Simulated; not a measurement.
# BP (F-43m): Fe_B, q = −1, part 2 of 2

Aim: the structure, spin and electronic states of Fe_B in BP (F-43m) with charge −1. The model is a cell of 54 host atoms with 1 B taken out and 1 Fe put in.

Plane-wave PAW DFT, r2SCAN; relaxation and single points of a defect supercell at fixed charge in a uniform background.

So far: The starting structure; Relaxation, r2SCAN.

### 3. Single point

Level of this step: plane-wave PAW DFT, r2SCAN; single point of a charged defect supercell on the structure relaxed with r2SCAN; PAW set soft_1.

This run also reports how far each state near the gap is spread.

Input file qm1.point/input.yaml:

```yaml
crystal:
  checkpoint: "../qm1.relax.run"
  host: checkpoint
total_charge: -1
basis:
  ecutwfc: 500
  xc_grid: 2
hamiltonian:
  xc: r2scan
  pseudopotentials: { kind: paw, paw: { folder: soft_1 } }
kpoints:
  mp_grid: { grid: [2, 2, 2], shift: [0.5, 0.5, 0.5] }
scf:
  occupations: { method: fixed }
  max_iter: 100
output:
  forces: true
  eigenvalues: true
  charged_corrections:
    epsilon: 9.31
    static_epsilon: 9.42
    defect_position: [0.666667, 0.333333, 0.666667]
  eigenstates: { localisation: true }
  populations: true
  band_densities: [{ bands: [v1, v1] }, { bands: [c1, c1] }]
  write_density: true
  write_potential: true
  volumetric_format: npy
checkpoint:
  read: "../qm1.relax.run"
  write: "../qm1.point.run"
  compress: false
  write_wavefunctions: false
  write_every: 100000
```

Command:

```console
$ dft run input.yaml --threads 4 --pin off --max-ram 7536MiB --backend cpu --events-out ev --progress --plain --runs-dir out
```

Numbers of over 12 decimals in the logs are rounded to 6 here.

What it wrote:

```text
[...]
crystal.checkpoint: the structure is that of <dir>, a `relax` run, at its step 7: its result, under r2scan at a charge of -1 e; 54 atoms read, 0 with a starting moment; crystal.structure_sha256 for this input is
[...]
Crystal: 54 atoms, lattice volume = 630.129 Å³
Basis set: ecut = 500 eV, 16049 PW (Γ), exchange–correlation on 144×144×144 points (8 copies of the dense FFT grid, shifted against one another)
Bands: 169, of which v1, the nominal top of the filled ones, is band 115 counted from 1 (114 counted from 0)
Symmetry: 1 space group operations
[...]
k-points: 4 of 8 (time reversal used)
[...]
Stability of the state it starts from, as read at its close in the unpolarized treatment: not read negative (Ritz values of 1 − χ₀K, real part plus size of imaginary part, from 0.98 to 1.4, by its mixing steps under no symmetry)
[...]
SCF iter   1: F=—  HF=-29066.248428 eV  |F-HF|=—  |Δ(HF+E_count)|=         —  Δρ=1.56e-6  dr2=1.48e-8  dr2_τ=2.48e-10  ethr=2.03e-11  ⟨swp⟩=3.0  Hψ=1597  notcnv=0
[...]
SCF iter   3: F=-29066.248428 eV  HF=-29066.248428 eV  |F-HF|=3.02e-10  |Δ(HF+E_count)|=   8.49e-9  Δρ=6.97e-7  dr2=2.48e-9  dr2_τ=5.91e-11  ethr=6.43e-12  ⟨swp⟩=8.0  Hψ=3634  notcnv=0
SCF 1 converged in 3 iterations: F = -29066.248428 eV  dr2 = 2.48e-9
[...]
SCF converged after 3 iterations
Free energy (F): -29066.248428 eV
[...]
Internal energy: -29066.248428 eV  (E = F + TS)
E sigma→0 (E₀):  -29066.248428 eV
Fermi energy:    10.859924 eV
[...]
--- Forces (eV/Å), atoms counted from 1 ---
  atom   1  B      0.00032928     0.00145661    -0.00070382
  atom   2  P      0.00156219    -0.00018108     0.00241944
  [... 19 atoms left out ...]
  atom  22  P      0.00517639    -0.00528048     0.00064234
  [... 1 atom left out ...]
  atom  24  P      0.00397838    -0.00102336     0.00215050
  atom  25  B     -0.00016971     0.00069661    -0.00305275
  [... 2 atoms left out ...]
  atom  28  P     -0.00422904     0.00660515    -0.00703188
  atom  29  B     -0.00458357    -0.00032130     0.00074252
  [... 7 atoms left out ...]
  atom  37  B      0.00005824     0.00147205    -0.00221572
  [... 2 atoms left out ...]
  atom  40  P     -0.00088428     0.00681585     0.01055292
  atom  41  B      0.00191637     0.00363614     0.00112222
  [... 3 atoms left out ...]
  atom  45  B      0.00007909     0.00122704     0.00064091
  [... 1 atom left out ...]
  atom  47  Fe    -0.00355259    -0.00917540    -0.00140355
  [... 7 atoms left out ...]
  max |Σ_I F_I| component: 2.38e-3 eV/Å
--- Charged-cell corrections in eV (Makov–Payne, q = -1.000 e, ε = 9.310 of the electrons, 9.420 with the ions) ---
[...]
E_corr1          = +0.260537  (monopole, q²α_M/2εL)
  F Makov-Payne    = n/a  (the rows are of the electrons' constant alone; dft place-levels tells what screens the charge)
[...]
--- Band table (eV) ---
[...]
[... further k-points left out ...]
--- Löwdin populations: 54 sites ---
  site symbol       q [e]
     0      B      3.6433
     1      P      4.2999
  [... 19 atoms left out ...]
    21      P      4.5065
  [... 1 atom left out ...]
    23      P      4.5213
    24      B      3.6694
  [... 2 atoms left out ...]
    27      P      4.5221
    28      B      3.6655
  [... 7 atoms left out ...]
    36      B      3.6695
  [... 2 atoms left out ...]
    39      P      4.5207
    40      B      3.6657
  [... 3 atoms left out ...]
    44      B      3.6656
  [... 1 atom left out ...]
    46     Fe     15.7284
  [... 7 atoms left out ...]
  spilling = 0.009121 (of n_electrons = 230.000000)
--- Band densities, each state counted as filled ---
  window                                       electrons  max residual (eV)  cut levels
  bands: [v1, v1]                               2.000000             2.4e-9           0
  bands: [c1, c1]                               2.000000             1.7e-5           0
```

Elapsed: 63 s, on 4 threads of Arm Neoverse N1, shared host; peak memory 2.7 GiB; 4.1 min of CPU time.

The column dr2 measures how far the density is from self-consistency, as an energy; F and HF (Harris–Foulkes) agree once it is small.

States next to the filling edge at the first k-point, on the run's own zero (eigenstates.tsv). The participation number counts the atoms that a state is spread over, of 54; bands count from 0.

| spin | band | energy (eV) | occupation | participation | largest share on | share |
| --- | --- | --- | --- | --- | --- | --- |
| both | 109 | 8.285 | 2.00 | 45.8 | Fe47 | 0.07 |
| both | 110 | 8.951 | 2.00 | 42.4 | Fe47 | 0.07 |
| both | 111 | 8.951 | 2.00 | 42.3 | Fe47 | 0.07 |
| both | 112 | 9.106 | 2.00 | 2.2 | Fe47 | 0.66 |
| both | 113 | 9.107 | 2.00 | 2.2 | Fe47 | 0.66 |
| both | 114 | 10.860 | 2.00 | 6.5 | Fe47 | 0.36 |
| both | 115 | 11.277 | 0.00 | 8.3 | Fe47 | 0.31 |
| both | 116 | 11.281 | 0.00 | 8.6 | Fe47 | 0.30 |
| both | 117 | 11.341 | 0.00 | 48.0 | Fe47 | 0.06 |
| both | 118 | 11.342 | 0.00 | 46.6 | Fe47 | 0.06 |
| both | 119 | 11.376 | 0.00 | 46.2 | Fe47 | 0.06 |

Under r2SCAN at the first k-point of a 2×2×2 shifted mesh, the highest filled state is spread over 7 of 54 atoms, and the lowest empty one, 0.42 eV above it, is spread over 8 of 54 atoms.

Valence electrons by atom (Löwdin), nearest atoms first, with the excess over far atoms of the same element, which can also hold differences between inequivalent host sites (the log counts sites from 0):

| atom | distance from the centre (Å) | electrons | excess |
| --- | --- | --- | --- |
| Fe47 | 0.05 | 15.728 | - |
| P22 | 2.03 | 4.506 | 0.200 |
| P24 | 2.08 | 4.521 | 0.215 |
| P40 | 2.08 | 4.521 | 0.215 |
| P28 | 2.08 | 4.522 | 0.216 |
| B29 | 3.22 | 3.665 | 0.021 |
| B41 | 3.22 | 3.666 | 0.021 |
| B45 | 3.22 | 3.666 | 0.021 |

Smooth density of the highest filled band in the ac plane at fractional y = 0.333, through the centre, with atoms of B and Fe within 0.45 Å of it.

Values in units of 1e-1 Å⁻³, 13 rows by 16 columns, each cell a mean:
```
0.0 0.0 0.0 0.0 0.0 0.0 0.1 0.1 0.0 0.0 0.0 0.0 0.0 0.0 0.0 0.0
0.0 0.0 0.0 0.0 0.0 0.0 0.0 0.1 0.2 0.1 0.1 0.0 0.0 0.0 0.0 0.0
0.0 0.0 0.0 0.0 0.0 0.0 0.0 0.1 0.3 0.3 0.3 0.2 0.1 0.0 0.0 0.0
0.0 0.0 0.0 0.0 0.0 0.0 0.0 0.1 0.4 1.5 5.0 1.5 0.2 0.1 0.0 0.0
0.1 0.0 0.0 0.1 0.1 0.1 0.1 0.1 0.1 0.5 5.1 6.0 0.7 0.1 0.0 0.1
0.1 0.0 0.0 0.1 0.1 0.0 0.1 0.1 0.1 0.1 0.4 1.0 0.5 0.2 0.1 0.0
0.1 0.0 0.0 0.0 0.0 0.0 0.0 0.0 0.1 0.1 0.1 0.2 0.2 0.2 0.1 0.0
0.1 0.0 0.0 0.0 0.0 0.0 0.0 0.0 0.0 0.1 0.1 0.0 0.0 0.0 0.0 0.1
0.1 0.0 0.0 0.0 0.0 0.0 0.0 0.0 0.0 0.0 0.1 0.0 0.0 0.0 0.0 0.0
0.0 0.0 0.0 0.1 0.0 0.0 0.0 0.0 0.0 0.1 0.1 0.0 0.0 0.0 0.0 0.0
0.0 0.0 0.1 0.1 0.0 0.0 0.0 0.0 0.0 0.1 0.0 0.0 0.0 0.0 0.0 0.0
0.0 0.0 0.0 0.0 0.0 0.0 0.0 0.0 0.0 0.0 0.0 0.0 0.0 0.0 0.0 0.0
0.0 0.0 0.0 0.0 0.0 0.1 0.1 0.1 0.0 0.1 0.1 0.0 0.0 0.0 0.0 0.0
```
Columns run along a (9.6 Å), rows up along c (9.6 Å). Atoms in or near the plane, at fractional coordinates: B at (0.00, 0.00), B at (0.00, 0.33), B at (0.00, 0.67), B at (0.33, 0.00), B at (0.33, 0.33), B at (0.33, 0.67), B at (0.67, 0.00), B at (0.67, 0.33), Fe at (0.67, 0.67).

Smooth density of the lowest empty band in the ac plane at fractional y = 0.333, through the centre, with atoms of B and Fe within 0.45 Å of it.

Ten steps, logarithmic in the rise over the least value, from '_' (0.0 Å⁻³) to '@' (1.0 Å⁻³), each cell a mean:
```
______________________________..::::..________________
__________________________________....________________
____________________________........__________________
______________________________..::::::..______________
________________________________..------::..__________
____________________________..::--==++++--::..________
__..____________________......::++##%%##++--::________
........______..________......__++@@@@%%++==--..__....
::................______..::::..==@@@@##==----::__..::
::..__............________..::--::==++++==......____::
....______........__________..::--::::::--..__..____..
....____________________........::::::::....__________
__________________________....__..........____________
______________________________..____________________..
..________________________________..________________..
________________________________..____________________
______________________________........________________
____________________________..........________________
____________________________........__________________
______________________________......__________________
________________________________......________________
________________________________......________________
____________________________............______________
____________________________..::::......______________
```
Columns run along a (9.6 Å), rows up along c (9.6 Å). Atoms in or near the plane, at fractional coordinates: B at (0.00, 0.00), B at (0.00, 0.33), B at (0.00, 0.67), B at (0.33, 0.00), B at (0.33, 0.33), B at (0.33, 0.67), B at (0.67, 0.00), B at (0.67, 0.33), Fe at (0.67, 0.67).

Valence density in the ac plane at fractional y = 0.333, through the centre, with atoms of B and Fe within 0.45 Å of it. It is the smooth field of the valence electrons, not physical close to the nuclei.

Ten steps, logarithmic in the rise over the least value, from '_' (0 e/Å³) to '@' (25 e/Å³), each cell a mean:
```
::::::::::::::::::::::::::::::::::::::::::::::::::::::
::::::::::::::::::::::::::::::::::::::::::::::::::::::
........::::::::::........::::::::::........::::::::::
..______..::::::::..______..::::::::..______..::::::::
..________..::::::..________..::::::..________..::::::
....________..::::..________..::--==--..________..::::
::....______..::::::..______..::**%%##==..______..::::
::::::......::::::::::::......::**@@@@%%==........::::
::::::::::::::::::::::::::::::::--##@@%%++::::::::::::
::::::::::::::::::::::::::::::::::--++++==::::::::::::
........::::::::::......::::::::::::::::....::::::::::
..______..::::::::..______..::::::::..______..::::::::
..________..::::::..________..::::::..________..::::::
::..________..::::::..______..::::::..__________..::::
::....______..::::::....______..::::::....______..::::
::::::........::::::::::........::::::::::........::::
::::::::::::::::::::::::::::::::::::::::::::::::::::::
::::::::::::::::::::::::::::::::::::::::::::::::::::::
......::::::::::::........::::::::::........::::::::::
..______..::::::::..______..::::::::..______..::::::::
..________..::::::..________..::::::..________..::::::
..________..::::::::..______....::::::..________..::::
::....______..::::::....____....::::::....______..::::
::::::........::::::::::......::::::::::::........::::
```
Columns run along a (9.6 Å), rows up along c (9.6 Å). Atoms in or near the plane, at fractional coordinates: B at (0.00, 0.00), B at (0.00, 0.33), B at (0.00, 0.67), B at (0.33, 0.00), B at (0.33, 0.33), B at (0.33, 0.67), B at (0.67, 0.00), B at (0.67, 0.33), Fe at (0.67, 0.67).

From the caveats of place-levels on the r2SCAN run of this state at a 2×2×2 shifted mesh, each cut to its opening words:

- charge −1: its alignment with the host at atomic sites is doubtful: the mean over the far sites moves by +0.1079 eV from their farther parts to their nearer, more than [...]

### 4. Outcome

| Property | Result |
| --- | --- |
| charge | −1 |
| total moment | none, the run has no spin polarisation |
| energy over the lowest state of this charge, uncorrected | 0.12 eV |
| energy gained in the first finished relaxation of this state as set up | 2.18 eV, from the randomly displaced start |
| largest displacement from the ideal sites | 0.12 Å |
| neighbours of Fe47 | P 2.06, P 2.06, P 2.06, P 2.08, B 3.18, B 3.18, B 3.19, B 3.23, B 3.23, B 3.23, B 3.23, B 3.23, B 3.23 Å |
| correction by place-levels, image charge and alignment (r2SCAN) | 0.04 eV |
| move of Fe47 off its site | 0.05 Å |
| highest filled state at the first k-point | spread over 7 of 54 atoms |
| lowest empty state at the first k-point | 0.42 eV above it, spread over 8 of 54 atoms |

In words: At charge −1 the cell relaxes by 2.18 eV from its start (a figure that depends in part on that start) in its first finished relaxation; after the last one (r2SCAN) atoms stand up to 0.12 Å from the ideal sites; at the first k-point the highest filled state is spread over 7 of 54 atoms and the lowest empty one lies 0.42 eV above it. place-levels (r2SCAN) holds charge −1 at 2 μB (lowest), 0 μB (0.12 eV over the lowest) and 4 μB (0.44 eV over the lowest), and puts (0/−1) at 1.29 eV above the valence top, with a gap of 1.41 eV. Another run of this charge, with another spin or start, lies 0.12 eV lower under r2SCAN at a 2×2×2 shifted mesh, a margin that sampling or further relaxation can turn. The energy fell by 2.179 eV from the randomly displaced start; against the sites as typed, P28 ends farthest off, by 0.12 Å, once the mean shift is taken out. Limits: r2SCAN makes the gap too small and tends to spread out bound carriers.

[Logs are printed without paths, hosts, clocks, repeated set-up lines and the standing remarks that a program may print on its own settings, such as how far it seeks lower states.]

[Hosts, paths, dates, database ids (printed as entryN), source tags and the programs' standing remarks are cut or masked in the printed files.]

[A defect's name tells the site on which it was built; relaxed atoms can leave that site.]

[For some hosts the program warned that the k-mesh of the response run may be too coarse for force constants and the static dielectric constant; such warnings are not shown here.]
